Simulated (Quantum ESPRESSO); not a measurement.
# Band extrema and thermoelectric coefficients of SiO2, part 4 of 7

Wanted: the gap, valleys, effective masses and constant-relaxation-time transport of SiO2.

Quantum ESPRESSO 7.5; DFT PBEsol, scalar-relativistic, plane waves, GBRV ultrasoft pseudopotentials.

So far, gap on the ground-state mesh (eV): step 2 (a first look on a coarse mesh) 5.63; step 3 (relaxing cell and atoms, occupations fixed, SCF threshold …) 5.59. The relaxed cell has a = 5.028, c = 7.002 Å (conventional setting).

## Step 5: Bands over the whole zone

Transport needs the bands over the whole zone. They are solved at fixed density on 10×10×6 points, with empty bands.

File nscf.in:

```
&control
  verbosity = 'high'
   calculation = 'nscf'
   prefix = 'x'
   outdir = './tmp'
   pseudo_dir = './pseudo'
/
&system
  nbnd = 50
   ibrav = 0
   nat = 12
   ntyp = 2
   ecutwfc = 45.0
   ecutrho = 270.0
   occupations = 'fixed'
/
&electrons
  diago_full_acc = .true.
  diago_thr_init = 1.0d-9
   conv_thr = 1.0d-12
   mixing_beta = 0.7
   electron_maxstep = 100
/
ATOMIC_SPECIES
 Si     28.0850  Si.upf
 O      15.9990  O.upf
CELL_PARAMETERS angstrom
     5.028090426    0.000000000    0.000000000
     0.000000000    5.028090426    0.000000000
     0.000000000    0.000000000    7.002093355
ATOMIC_POSITIONS crystal
 Si     0.798537069   0.798537069   0.500000000
 Si     0.701462931   0.298537069   0.250000000
 Si     0.201462931   0.201462931   0.000000000
 Si     0.298537069   0.701462931   0.750000000
 O      0.260611201   0.397178757   0.821159965
 O      0.102821243   0.760611201   0.571159965
 O      0.739388799   0.602821243   0.321159965
 O      0.897178757   0.239388799   0.071159965
 O      0.760611201   0.102821243   0.428840035
 O      0.602821243   0.739388799   0.678840035
 O      0.239388799   0.897178757   0.928840035
 O      0.397178757   0.260611201   0.178840035
K_POINTS automatic
 10 10 6 0 0 0
```

Started as:

```
$ OMP_NUM_THREADS=1 mpirun -n 4 pw.x -nk 4 -in nscf.in > nscf.out
```

What it wrote:

```text
[banner, memory and clock lines left out]
Program PWSCF v.7.5

     Atomic positions and unit cell read from directory:
     ./tmp/x.save/

     Message from routine setup:
     using ibrav=0 with symmetry is DISCOURAGED, use correct ibrav instead

     G-vector sticks info

     bravais-lattice index     =            0
     lattice parameter (alat)  =       9.5017  a.u.
     unit-cell volume          =    1194.6224 (a.u.)^3
     number of atoms/cell      =           12
     number of atomic types    =            2
     number of electrons       =        64.00
     number of Kohn-Sham states=           50
     kinetic-energy cutoff     =      45.0000  Ry
     charge density cutoff     =     270.0000  Ry
     Exchange-correlation= SLA  PW   PSX  PSC
                           (   1   4  10   8   0   0   0)

     celldm(1)=   9.501714  celldm(2)=   0.000000  celldm(3)=   0.000000
     celldm(4)=   0.000000  celldm(5)=   0.000000  celldm(6)=   0.000000

     crystal axes: (cart. coord. in units of alat)
               a(1) = (   1.000000   0.000000   0.000000 )
               a(2) = (   0.000000   1.000000   0.000000 )
               a(3) = (   0.000000   0.000000   1.392595 )

     reciprocal axes: (cart. coord. in units 2 pi/alat)
               b(1) = (  1.000000  0.000000  0.000000 )
               b(2) = (  0.000000  1.000000  0.000000 )
               b(3) = (  0.000000  0.000000  0.718084 )

     PseudoPot. # 1 for Si read from file:
     ./pseudo/Si.upf
     Pseudo is Ultrasoft + core correction, Zval =  4.0
     Using radial grid of  899 points,  6 beta functions with:
                l(1) =   0
                l(2) =   0
                l(3) =   1
                l(4) =   1
                l(5) =   2
                l(6) =   2
     Q(r) pseudized with  8 coefficients,  rinner =    0.900   0.900   0.900
                                                       0.900   0.900

     PseudoPot. # 2 for O  read from file:
     ./pseudo/O.upf
     Pseudo is Ultrasoft + core correction, Zval =  6.0
     Using radial grid of  737 points,  5 beta functions with:
                l(1) =   0
                l(2) =   0
                l(3) =   1
                l(4) =   1
                l(5) =   2
     Q(r) pseudized with  8 coefficients,  rinner =    0.900   0.900   0.900
                                                       0.900   0.900

     atomic species   valence    mass     pseudopotential
     Si                4.00    28.08500     Si( 1.00)
     O                 6.00    15.99900     O ( 1.00)

      8 Sym. Ops. (no inversion) found ( 6 have fractional translation)

   Cartesian axes

     site n.     atom                  positions (alat units)
         1        Si     tau(   1) = (   0.7985371   0.7985371   0.6962975  )
         2        Si     tau(   2) = (   0.7014629   0.2985371   0.3481487  )
         3        Si     tau(   3) = (   0.2014629   0.2014629   0.0000000  )
         4        Si     tau(   4) = (   0.2985371   0.7014629   1.0444462  )
         5        O      tau(   5) = (   0.2606112   0.3971788   1.1435432  )
         6        O      tau(   6) = (   0.1028212   0.7606112   0.7953945  )
         7        O      tau(   7) = (   0.7393888   0.6028212   0.4472457  )
         8        O      tau(   8) = (   0.8971788   0.2393888   0.0990970  )
         9        O      tau(   9) = (   0.7606112   0.1028212   0.5972005  )
        10        O      tau(  10) = (   0.6028212   0.7393888   0.9453492  )
        11        O      tau(  11) = (   0.2393888   0.8971788   1.2934979  )
        12        O      tau(  12) = (   0.3971788   0.2606112   0.2490517  )

   Crystallographic axes

     site n.     atom                  positions (cryst. coord.)
         1        Si     tau(   1) = (  0.7985371  0.7985371  0.5000000  )
         2        Si     tau(   2) = (  0.7014629  0.2985371  0.2500000  )
         3        Si     tau(   3) = (  0.2014629  0.2014629  0.0000000  )
         4        Si     tau(   4) = (  0.2985371  0.7014629  0.7500000  )
         5        O      tau(   5) = (  0.2606112  0.3971788  0.8211600  )
         6        O      tau(   6) = (  0.1028212  0.7606112  0.5711600  )
         7        O      tau(   7) = (  0.7393888  0.6028212  0.3211600  )
         8        O      tau(   8) = (  0.8971788  0.2393888  0.0711600  )
         9        O      tau(   9) = (  0.7606112  0.1028212  0.4288400  )
        10        O      tau(  10) = (  0.6028212  0.7393888  0.6788400  )
        11        O      tau(  11) = (  0.2393888  0.8971788  0.9288400  )
        12        O      tau(  12) = (  0.3971788  0.2606112  0.1788400  )

     number of k points=    84
                       cart. coord. in units 2pi/alat
        k(    1) = (   0.0000000   0.0000000   0.0000000), wk =   0.0033333
        k(    2) = (   0.0000000   0.0000000   0.1196806), wk =   0.0066667
        k(    3) = (   0.0000000   0.0000000   0.2393613), wk =   0.0066667
        k(    4) = (   0.0000000   0.0000000  -0.3590419), wk =   0.0033333
        k(    5) = (   0.0000000   0.1000000   0.0000000), wk =   0.0133333
        k(    6) = (   0.0000000   0.1000000   0.1196806), wk =   0.0266667
        [...]

                       cryst. coord.
        k(    1) = (   0.0000000   0.0000000   0.0000000), wk =   0.0033333
        k(    2) = (   0.0000000   0.0000000   0.1666667), wk =   0.0066667
        k(    3) = (   0.0000000   0.0000000   0.3333333), wk =   0.0066667
        k(    4) = (   0.0000000   0.0000000  -0.5000000), wk =   0.0033333
        k(    5) = (   0.0000000   0.1000000   0.0000000), wk =   0.0133333
        k(    6) = (   0.0000000   0.1000000   0.1666667), wk =   0.0266667
        [...]

     Dense  grid:    89561 G-vectors     FFT dimensions: (  50,  50,  72)

     Smooth grid:    48729 G-vectors     FFT dimensions: (  48,  48,  60)

     Dynamical RAM for                 wfc:       4.65 MB

     Dynamical RAM for     wfc (w. buffer):       4.65 MB

     Dynamical RAM for           str. fact:       2.73 MB

     Dynamical RAM for           local pot:       0.00 MB

     Dynamical RAM for          nlocal pot:      16.35 MB

     Dynamical RAM for                qrad:       2.64 MB

     Dynamical RAM for          rho,v,vnew:       8.22 MB

     Dynamical RAM for           G-vectors:       5.50 MB

     Dynamical RAM for          h,s,v(r/c):       0.46 MB

     Dynamical RAM for          <psi|beta>:       0.13 MB

     Dynamical RAM for                 psi:       9.29 MB

     Dynamical RAM for                hpsi:       9.29 MB

     Dynamical RAM for                spsi:       9.29 MB

     Dynamical RAM for      wfcinit/wfcrot:       9.35 MB

     Dynamical RAM for           addusdens:      67.30 MB

     Check: negative core charge=   -0.000002

     The potential is recalculated from file :
     ./tmp/x.save/charge-density

     Starting wfcs are   48 randomized atomic wfcs +    2 random wfcs

     Band Structure Calculation
     Davidson diagonalization with overlap

     Computing kpt #:     1  of    21 on this pool

     Computing kpt #:     2  of    21 on this pool

     Computing kpt #:     3  of    21 on this pool

     Computing kpt #:     4  of    21 on this pool

     Computing kpt #:     5  of    21 on this pool

     Computing kpt #:     6  of    21 on this pool

     Computing kpt #:     7  of    21 on this pool

     Computing kpt #:     8  of    21 on this pool

     Computing kpt #:     9  of    21 on this pool

     Computing kpt #:    10  of    21 on this pool

     Computing kpt #:    11  of    21 on this pool

     Computing kpt #:    12  of    21 on this pool

     Computing kpt #:    13  of    21 on this pool

     Computing kpt #:    14  of    21 on this pool

     Computing kpt #:    15  of    21 on this pool

     Computing kpt #:    16  of    21 on this pool

     Computing kpt #:    17  of    21 on this pool

     Computing kpt #:    18  of    21 on this pool

     Computing kpt #:    19  of    21 on this pool
     c_bands:  1 eigenvalues not converged

     Computing kpt #:    20  of    21 on this pool

     Computing kpt #:    21  of    21 on this pool

     ethr =  1.00E-09,  avg # of iterations = 50.5

     End of band structure calculation

          k = 0.0000 0.0000 0.0000 (  6081 PWs)   bands (ev):

   -18.2142 -17.3200 -17.3200 -16.1557 -16.1184 -16.1160 -16.1022 -16.1022
    -8.4500  -6.3279  -6.3279  -4.7047  -4.6058  -4.6058  -4.1176  -3.9626
    -1.8616  -1.8505  -1.8505  -1.2962  -1.2177  -0.9435  -0.7411  -0.6897
    -0.6897  -0.2275  -0.2275  -0.1555   0.3907   0.7816   0.7816   1.0715
     6.6570   9.7411   9.7411  10.0716  10.0716  10.5062  10.7980  11.9641
    11.9931  11.9931  12.1872  12.3058  12.6050  13.1290  13.1290  13.5437
    13.5437  13.8815

          k = 0.0000 0.0000 0.1197 (  6112 PWs)   bands (ev):

   -18.1863 -17.5691 -17.0544 -16.2035 -16.1170 -16.1153 -16.1037 -16.1028
    -8.3702  -6.8406  -5.8421  -4.7463  -4.6022  -4.5489  -4.1657  -4.0097
    -1.8384  -1.8325  -1.7949  -1.2675  -1.1832  -0.9350  -0.8255  -0.7248
    -0.7053  -0.4951  -0.0922   0.0664   0.4110   0.6781   0.7807   1.0204
     6.8126   9.3406   9.8206  10.0219  10.4401  10.5420  10.7147  11.8439
    11.8604  12.0756  12.1039  12.2143  12.7181  12.9833  13.3048  13.5123
    13.8210  13.9173

          k = 0.0000 0.0000 0.2394 (  6080 PWs)   bands (ev):

   -18.1037 -17.7889 -16.7882 -16.3387 -16.1136 -16.1131 -16.1066 -16.1053
    -8.1403  -7.3395  -5.4218  -4.8737  -4.5376  -4.4390  -4.2846  -4.1333
    -1.7950  -1.7805  -1.6527  -1.2521  -1.1158  -0.9289  -0.9013  -0.8329
    -0.7602  -0.7001   0.0599   0.3586   0.4710   0.4886   0.7030   0.8756
[...]
13.8538  14.2839

          k = 0.0000 0.0000-0.3590 (  6084 PWs)   bands (ev):

[...]
7.8825   7.8825  10.3288  10.3288  10.4776  10.4776  11.2547  11.2547
    11.3855  11.3855  12.4174  12.4174  12.8580  12.8580  13.1273  13.1273
    14.3152  14.3152

     [... levels at further points cut ...]
          k =-0.5000-0.5000-0.3590 (  6120 PWs)   bands (ev):

   -17.2886 -17.2886 -17.2886 -17.2886 -16.1722 -16.1722 -16.1722 -16.1722
    -6.3586  -6.3586  -6.3586  -6.3586  -3.9955  -3.9955  -3.9955  -3.9955
    -1.8929  -1.8929  -1.8929  -1.8929  -1.1579  -1.1579  -1.1579  -1.1579
    -0.2721  -0.2721  -0.2721  -0.2721   0.4428   0.4428   0.4428   0.4428
    10.1436  10.1436  10.1436  10.1436  10.7027  10.7027  10.7027  10.7027
    11.2111  11.2111  11.2111  11.2111  13.7577  13.7577  13.7577  13.7577
    14.0304  14.0304

     highest occupied, lowest unoccupied level (ev):     1.0715    6.6570

     XML data file, pseudopotentials, collected wavefunctions
```

Run time: 2.3 min. Hardware: 4 MPI ranks of Arm Neoverse V1, shared host; peak memory 0.12 GiB.

Numbers from this step:

| Property | Result |
| --- | --- |
| gap on the band mesh | 5.585 eV |

(Continued in part 5 of 7.)

[Launcher and loader lines and one remark on files are left out of these logs.]

[Logs are printed without paths, hosts, clocks, repeated set-up lines and the standing remarks that a program may print on its own settings, such as how far it seeks lower states.]

[Hosts, paths, dates, database ids (printed as entryN), source tags and the programs' standing remarks are cut or masked in the printed files.]
